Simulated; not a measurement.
# P_B in BP (F-43m), charge 0, part 2 of 2

How does the lattice of BP (F-43m) respond to P_B at charge 0, and which states lie at the filling edge? The model is a cell of 54 host atoms with 1 B taken out and 1 P put in.

Plane-wave PAW DFT, r2SCAN and PBEsol; relaxation and single points of a defect supercell.

So far: Starting point; Relaxing the atoms, r2SCAN.

## (3) Single point on the relaxed structure

Level of this step: plane-wave PAW DFT, r2SCAN; single point of a neutral defect supercell on the structure relaxed with r2SCAN.

This run also reports how far each state near the gap is spread.

Contents of q0.point/input.yaml:

```yaml
crystal:
  checkpoint: "../q0.relax.run"
  host: checkpoint
basis:
  ecutwfc: 500
  xc_grid: 2
hamiltonian:
  xc: r2scan
kpoints:
  mp_grid: { grid: [2, 2, 2], shift: [0.5, 0.5, 0.5] }
scf:
  occupations: { method: fixed }
  max_iter: 60
output:
  forces: true
  eigenvalues: true
  charged_corrections:
    epsilon: 9.31
    static_epsilon: 9.42
    defect_position: [0.666667, 0.333333, 0.666667]
  eigenstates: { localisation: true }
  populations: true
  band_densities: [{ bands: [v1, v1] }, { bands: [c1, c1] }]
  write_density: true
  write_potential: true
  volumetric_format: npy
  elf: true
checkpoint:
  read: "../q0.relax.run"
  write: "../q0.point.run"
  compress: false
  write_wavefunctions: false
  write_every: 100000
```

Run with:

```console
$ dft run input.yaml --threads 4 --pin off --max-ram 7536MiB --backend cpu --events-out ev --progress --plain --runs-dir out
```

Numbers of over 12 decimals in the logs are rounded to 6 here.

The program printed:

```text
[...]
crystal.checkpoint: the structure is that of <dir>, a `relax` run, at its step 6: its result, under r2scan at a charge of 0 e; 54 atoms read, 0 with a starting moment; crystal.structure_sha256 for this input is
[...]
Crystal: 54 atoms, lattice volume = 630.197 Å³
Basis set: ecut = 500 eV, 16049 PW (Γ), exchange–correlation on 144×144×144 points (8 copies of the dense FFT grid, shifted against one another)
Bands: 163, of which v1, the nominal top of the filled ones, is band 109 counted from 1 (108 counted from 0)
Symmetry: 1 space group operations
[...]
k-points: 4 of 8 (time reversal used)
[...]
SCF iter   1: F=—  HF=-25349.244652 eV  |F-HF|=—  |Δ(HF+E_count)|=         —  Δρ=7.54e-7  dr2=2.61e-9  dr2_τ=6.27e-11  ethr=3.80e-12  ⟨swp⟩=3.0  Hψ=1533  notcnv=0
[...]
SCF iter   2: F=-25349.244652 eV  HF=-25349.244652 eV  |F-HF|=8.44e-10  |Δ(HF+E_count)|=   1.36e-9  Δρ=4.74e-7  dr2=1.05e-9  dr2_τ=2.11e-11  ethr=1.20e-12  ⟨swp⟩=8.0  Hψ=2925  notcnv=0
SCF 1 converged in 2 iterations: F = -25349.244652 eV  dr2 = 1.05e-9
[...]
SCF converged after 2 iterations
Free energy (F): -25349.244652 eV
[...]
Internal energy: -25349.244652 eV  (E = F + TS)
E sigma→0 (E₀):  -25349.244652 eV
Fermi energy:    10.786486 eV
[...]
--- Forces (eV/Å), atoms counted from 1 ---
  atom   1  B     -0.00086514    -0.00005299    -0.00241791
  atom   2  P      0.00075764     0.00115529    -0.00437646
  [... 19 atoms left out ...]
  atom  22  P      0.01007035     0.01356778     0.01241742
  [... 1 atom left out ...]
  atom  24  P      0.00241352    -0.00774402     0.00111125
  [... 3 atoms left out ...]
  atom  28  P      0.00133389     0.00150832    -0.00365601
  atom  29  B      0.00113724    -0.00118489     0.00054713
  [... 10 atoms left out ...]
  atom  40  P     -0.00465556    -0.00270956     0.00053924
  atom  41  B     -0.00017796    -0.00022500    -0.00076034
  [... 1 atom left out ...]
  atom  43  B     -0.00002237    -0.00054749     0.00204517
  [... 1 atom left out ...]
  atom  45  B      0.00153651    -0.00037252     0.00110822
  [... 1 atom left out ...]
  atom  47  P     -0.01523282    -0.00471695    -0.01106899
  [... 5 atoms left out ...]
  atom  53  B     -0.00097996    -0.00026223    -0.00067804
  [... 1 atom left out ...]
  max |Σ_I F_I| component: 7.70e-4 eV/Å
--- Band table (eV) ---
[...]
[... further k-points left out ...]
--- Löwdin populations: 54 sites ---
  site symbol       q [e]
     0      B      3.6998
     1      P      4.2322
  [... 19 atoms left out ...]
    21      P      4.3070
  [... 1 atom left out ...]
    23      P      4.3108
  [... 3 atoms left out ...]
    27      P      4.3109
    28      B      3.7056
  [... 10 atoms left out ...]
    39      P      4.3109
    40      B      3.7054
  [... 1 atom left out ...]
    42      B      3.7102
  [... 1 atom left out ...]
    44      B      3.7055
  [... 1 atom left out ...]
    46      P      4.7537
  [... 5 atoms left out ...]
    52      B      3.7101
  [... 1 atom left out ...]
  spilling = 0.010038 (of n_electrons = 218.000000)
--- Band densities, each state counted as filled ---
  window                                       electrons  max residual (eV)  cut levels
  bands: [v1, v1]                               2.000000             2.8e-9           0
  bands: [c1, c1]                               2.000000             1.5e-5           1
```

The job ended after 32 s (4 threads of Arm Neoverse V1, shared host; peak memory 2.6 GiB).

From eigenstates.tsv, first k-point; energies on the run's zero. The participation number counts the atoms that a state is spread over, of 54; bands count from 0.

| spin | band | energy (eV) | occupation | participation | largest share on | share |
| --- | --- | --- | --- | --- | --- | --- |
| both | 103 | 8.160 | 2.00 | 52.9 | B21 | 0.02 |
| both | 104 | 8.160 | 2.00 | 52.9 | B21 | 0.02 |
| both | 105 | 8.353 | 2.00 | 51.5 | B21 | 0.03 |
| both | 106 | 9.101 | 2.00 | 52.5 | B1 | 0.02 |
| both | 107 | 9.101 | 2.00 | 52.5 | B27 | 0.02 |
| both | 108 | 10.582 | 2.00 | 22.7 | P47 | 0.11 |
| both | 109 | 10.987 | 0.00 | 32.6 | P47 | 0.10 |
| both | 110 | 10.988 | 0.00 | 32.7 | P47 | 0.10 |
| both | 111 | 11.199 | 0.00 | 29.2 | P47 | 0.11 |
| both | 112 | 11.381 | 0.00 | 44.4 | P24 | 0.05 |
| both | 113 | 11.381 | 0.00 | 44.5 | P40 | 0.05 |

Under r2SCAN at the first k-point of a 2×2×2 shifted mesh, the highest filled state is spread over 23 of 54 atoms, and the lowest empty one, 0.41 eV above it, is spread over 33 of 54 atoms.

Löwdin populations of the atoms near the centre, and their excess over far atoms of the same element, which can also hold differences between inequivalent host sites (the log counts sites from 0):

```
atom  distance from the centre (Å)  electrons  excess
 P47                          0.06      4.754   0.515
 P22                          2.11      4.307   0.068
 P28                          2.19      4.311   0.072
 P24                          2.19      4.311   0.072
 P40                          2.20      4.311   0.072
 B29                          3.22      3.706   0.008
 B45                          3.22      3.705   0.008
 B41                          3.22      3.705   0.008
```

Smooth density of the highest filled band in the ac plane at fractional y = 0.333, through the centre, with atoms of B and P within 0.45 Å of it.

Ten steps, logarithmic in the rise over the least value, from '_' (0.000 Å⁻³) to '@' (0.067 Å⁻³), each cell a mean:
```
::----....::::....::--==--::::--====::::--::....__..::
........::====::....--==++****++++==--::::::----::....
______..--==++--....--==**####**++--::..::--==++==::__
______..::====--::..::==++******==::..::::--======--..
....____..::--::::::::--==++++++==++++++==--------::::
--::..____..::::::::------====++##%%%%%%**==--::::::::
====--..__..::------==------==**####@@@@%%**--....::::
==++++--..__--==----====------++**++**@@@@##--..::--::
==++++==::..--====----------::--++**++##%%**--::======
--======------------::::::::--::--++**####++==++++++==
..::::::::------::....::::------::--==++++++**##**++--
..::::::::::----..____..----------::----==++**####++::
------::::::::::::......::----::::--------==++****++::
======--::....::----::::..::::::::--==------====++==--
++++==--..__..::--====::......::::--====--------------
==**++--..__..::::--==--::____::----------::........::
::++++==----::::::::----::::..::====----::::::::......
::--==++++++++==::::::::::::------====--::::--==--::..
__..--==******++::____....::------::::::::::==++==--::
____::--++****++--__....::::::----..______..--====--..
......::--++++++--::::::::::::::----::..____..::::::..
--::....::--====++++====--::..::==++==--..______....::
====::..__..::==++**++====--..::==++++==--..______..--
--==--..____..::--==++==--::..::========--::______..::
```
Columns run along a (9.6 Å), rows up along c (9.6 Å). Atoms in or near the plane, at fractional coordinates: B at (0.00, 0.00), B at (0.00, 0.33), B at (0.00, 0.67), B at (0.33, 0.00), B at (0.33, 0.33), B at (0.33, 0.67), B at (0.67, 0.00), B at (0.67, 0.33), P at (0.67, 0.67).

Smooth density of the lowest empty band in the ac plane at fractional y = 0.333, through the centre, with atoms of B and P within 0.45 Å of it.

Ten steps, logarithmic in the rise over the least value, from '0' (0.001 Å⁻³) to '9' (0.059 Å⁻³), each cell a mean:
```
332123322232234433322222112
332135542122456655431134321
122124654102467776653124432
112102454202466667765423332
111210133212467756776542122
221222101212468886888754212
432334442333457997899865432
354345554345556898688876542
455455555445677678877667643
455556654444578857999667753
444455543344458886799767764
444434542234445787567766654
444332332134554467544555543
344321233323444445532333332
444332233432334444431111123
344322223343223344332122112
343212223333222355431244322
233333222223344555541145542
123455422212245565543025553
002345432222234555543102443
001234431233334454432211121
100023333344444555422212221
210001334444444555542112333
121001133343344444443111233
```
Columns run along a (9.6 Å), rows up along c (9.6 Å). Atoms in or near the plane, at fractional coordinates: B at (0.00, 0.00), B at (0.00, 0.33), B at (0.00, 0.67), B at (0.33, 0.00), B at (0.33, 0.33), B at (0.33, 0.67), B at (0.67, 0.00), B at (0.67, 0.33), P at (0.67, 0.67).

Valence density in the ac plane at fractional y = 0.333, through the centre, with atoms of B and P within 0.45 Å of it. It is the smooth field of the valence electrons, not physical close to the nuclei.

Ten even steps from '_' (0.07 e/Å³) to '@' (0.79 e/Å³), each cell a mean:
```
**%%@@##**++##%%@@**%%@@##****##%%@@**%%@@##**++**%%@@
######%%%%####%%%%##**##############****##%%%%####%%%%
==----==**##**##**==----==++******==--::--==**##**##**
::......--**####++--..__..::==****==::..__..--**####++
--..____..--**%%**--..____..--**##**--..____..--**%%**
++::______..++%%%%++::______::++@@@@##--______..==%%%%
##==::..__..==##%%##==::____::++##******--..__..--##@@
==##**--::--++##**++##++--::--++##--__++##==::::==##**
**%%@@##**++##%%@@**%%%%**++++**@@%%--++@@%%++==++##@@
######%%%%####%%%%######%%%%****%%%%####%%%%******##%%
++----==**##**##**==----++####****++========++****##**
--......--++####++--....::==**####==::......::==**##**
==..____..--**%%**--..____..==##%%**::________::++%%##
++::______..++%%%%++::______::++%%%%==..______..==##%%
##++::..__..==##%%##==::..__..==##%%##==::____..--##@@
++##++--::--++##**==##++--::--==##**++##++--::--==##**
**%%@@##**++**%%@@**%%@@##**++**%%@@**%%@@##**++**%%@@
####%%%%%%####%%%%##**##%%%%####%%%%######%%%%####%%%%
==----++####**##**==----==**##**##**==----++**##**##**
--......--**####++--......--++####++--......--**####++
--..____..--##%%**--..____..--**%%**--..____..--**%%**
++::______::++%%%%++::______..==%%%%++::______..++%%%%
##==::____..==##%%##++::....::==##%%##++::____..==##@@
==##++--::--++##++==%%**==--==++%%**==##**--::--++##**
```
Columns run along a (9.6 Å), rows up along c (9.6 Å). Atoms in or near the plane, at fractional coordinates: B at (0.00, 0.00), B at (0.00, 0.33), B at (0.00, 0.67), B at (0.33, 0.00), B at (0.33, 0.33), B at (0.33, 0.67), B at (0.67, 0.00), B at (0.67, 0.33), P at (0.67, 0.67).

## (4) Single point on the relaxed structure, PBEsol

PBEsol on the same structure is run to see how far the result rests on the functional, though not on the errors that semilocal functionals share. This run also reports how far each state near the gap is spread.

q0.pbesol/input.yaml, as its differences from q0.point/input.yaml of step 3:

```diff
@@ -4,6 +4,6 @@
 basis:
-  ecutwfc: 500
+  ecutwfc: 420
   xc_grid: 2
 hamiltonian:
-  xc: r2scan
+  xc: pbesol
 kpoints:
@@ -11,3 +11,3 @@
 scf:
-  occupations: { method: fixed }
+  occupations: { method: fermi_dirac, width: 0.01 }
   max_iter: 60
@@ -28,4 +28,3 @@
 checkpoint:
-  read: "../q0.relax.run"
-  write: "../q0.point.run"
+  write: "../q0.pbesol.run"
   compress: false
```

The program printed:

```text
[...]
Crystal: 54 atoms, lattice volume = 630.197 Å³
Basis set: ecut = 420 eV, 12339 PW (Γ), exchange–correlation on 144×144×144 points (8 copies of the dense FFT grid, shifted against one another)
Bands: 163, of which v1, the nominal top of the filled ones, is band 109 counted from 1 (108 counted from 0)
Symmetry: 1 space group operations
[...]
k-points: 4 of 8 (time reversal used)
[...]
SCF iter   1: F=—  HF=-24711.172660 eV  |F-HF|=—  |Δ(HF+E_count)|=         —  Δρ=6.46e-3  dr2=5.63e-1  ethr=1.77e-3  ⟨swp⟩=8.5  Hψ=3481  notcnv=0  defer=55
[...]
SCF iter   7: F=-24711.016732 eV  HF=-24711.016732 eV  |F-HF|=1.40e-8  |Δ(HF+E_count)|=   1.60e-7  Δρ=1.69e-6  dr2=2.97e-8  ethr=4.59e-11  ⟨swp⟩=22.0  Hψ=6254  notcnv=0
SCF 1 converged in 7 iterations: F = -24711.016732 eV  dr2 = 2.97e-8
[...]
SCF converged after 7 iterations
Free energy (F): -24711.016732 eV
[...]
atom  53  B     -0.01200062     0.03135800    -0.01165066
  [... 1 atom left out ...]
  max |Σ_I F_I| component: 1.46e-5 eV/Å
--- Band table (eV) ---
[...]
[... further k-points left out ...]
--- Löwdin populations: 54 sites ---
  site symbol       q [e]
     0      B      3.6967
     1      P      4.2408
  [... 19 atoms left out ...]
    21      P      4.3156
  [... 1 atom left out ...]
    23      P      4.3163
  [... 3 atoms left out ...]
    27      P      4.3164
    28      B      3.7025
  [... 10 atoms left out ...]
    39      P      4.3164
    40      B      3.7023
  [... 1 atom left out ...]
    42      B      3.7076
  [... 1 atom left out ...]
    44      B      3.7024
  [... 1 atom left out ...]
    46      P      4.7587
  [... 5 atoms left out ...]
    52      B      3.7075
  [... 1 atom left out ...]
  spilling = 0.009346 (of n_electrons = 218.000000)
--- Band densities, each state counted as filled ---
  window                                       electrons  max residual (eV)  cut levels
  bands: [v1, v1]                               2.000000             3.0e-9           0
  bands: [c1, c1]                               2.000000             2.2e-4           1
[key lines of the parts left out:]
Fermi energy:    10.600680 eV
```

Wall time 32 s (4 threads); peak memory 2.1 GiB.

Reading the cycles: dr2 is the Hartree energy of the density residual (eV), the measure of convergence; HF is the Harris–Foulkes estimate of the energy, which meets the free energy F at convergence.

Under PBEsol at a 2×2×2 shifted mesh the largest force component on this structure is 0.09 eV/Å.

Under PBEsol at the first k-point of a 2×2×2 shifted mesh, the highest filled state is spread over 23 of 54 atoms, and the lowest empty one, 0.39 eV above it, is spread over 34 of 54 atoms.

Smooth density of the highest filled band in the ac plane at fractional y = 0.333, through the centre, with atoms of B and P within 0.45 Å of it.

Ten steps, logarithmic in the rise over the least value, from '0' (0.000 Å⁻³) to '9' (0.064 Å⁻³), each cell a mean:
```
233212211234323344223211012
111124421134566554322233211
000134531134677653212344420
000124432124566642122344431
110012322233455545554333322
332001222333444578886432222
443101233344334677998631123
455310343344333565699731232
455421344333332366578632444
344433334322223235677545553
122223332212233323455567753
122222331002333332334567752
333222222111233223334456653
444321123322222223443444543
554321123443111223443333334
565310122343210233333211112
355433222233222344432222111
234555542222223344432234321
013466652011223332222245532
002356653011222332000134431
111235554322222333210012221
322123445544322345432100112
443111245655431245553100013
343200123555321244444200012
```
Columns run along a (9.6 Å), rows up along c (9.6 Å). Atoms in or near the plane, at fractional coordinates: B at (0.00, 0.00), B at (0.00, 0.33), B at (0.00, 0.67), B at (0.33, 0.00), B at (0.33, 0.33), B at (0.33, 0.67), B at (0.67, 0.00), B at (0.67, 0.33), P at (0.67, 0.67).

From the caveats of place-levels on the r2SCAN run of this state at a 2×2×2 shifted mesh, each cut to its opening words:

- charge 0: its alignment with the host at atomic sites is doubtful: the mean over the far sites moves by -0.0839 eV from their farther parts to their nearer, more than [...]

## (5) What came out

```
charge                                                                 : 0
total moment                                                           : none, the run has no spin polarisation
energy gained in the first finished relaxation of this state as set up : 3.33 eV, from the randomly displaced start
largest displacement from the ideal sites (r2SCAN)                     : 0.23 Å
neighbours of P47 (r2SCAN)                                             : P 2.17, P 2.17, P 2.17, P 2.17, B 3.18, B 3.18, B 3.18, B 3.24, B 3.24, B 3.24, B 3.24, B 3.24, B 3.24 Å
move of P47 off its site                                               : 0.06 Å
highest filled state at the first k-point (r2SCAN, 2×2×2 shifted mesh) : spread over 23 of 54 atoms
lowest empty state at the first k-point (r2SCAN, 2×2×2 shifted mesh)   : 0.41 eV above it, spread over 33 of 54 atoms
highest filled state at the first k-point (PBEsol, 2×2×2 shifted mesh) : spread over 23 of 54 atoms
lowest empty state at the first k-point (PBEsol, 2×2×2 shifted mesh)   : 0.39 eV above it, spread over 34 of 54 atoms
```

At charge 0 the cell relaxes by 3.33 eV from its start (a figure that depends in part on that start) in its first finished relaxation; after the last one (r2SCAN) atoms stand up to 0.23 Å from the ideal sites; at the first k-point (r2SCAN, 2×2×2 shifted mesh) the highest filled state is spread over 23 of 54 atoms and the lowest empty one lies 0.41 eV above it. place-levels (r2SCAN) holds charge 0 at 0 μB (lowest) and 2 μB (0.46 eV over the lowest), and puts (+1/0) at 1.10 eV and (0/−1) at 1.50 eV (with band filling) (no change of the lowest state) above the valence top, with a gap of 1.41 eV. The energy fell by 3.335 eV from the randomly displaced start; against the sites as typed, P28 ends farthest off, by 0.23 Å, once the mean shift is taken out. What this leaves open (r2SCAN results): r2SCAN makes the gap too small and tends to spread out bound carriers.

[Logs are printed without paths, hosts, clocks, repeated set-up lines and the standing remarks that a program may print on its own settings, such as how far it seeks lower states.]

[Hosts, paths, dates, database ids (printed as entryN), source tags and the programs' standing remarks are cut or masked in the printed files.]

[A defect's name tells the site on which it was built; relaxed atoms can leave that site.]

[For some hosts the program warned that the k-mesh of the response run may be too coarse for force constants and the static dielectric constant; such warnings are not shown here.]
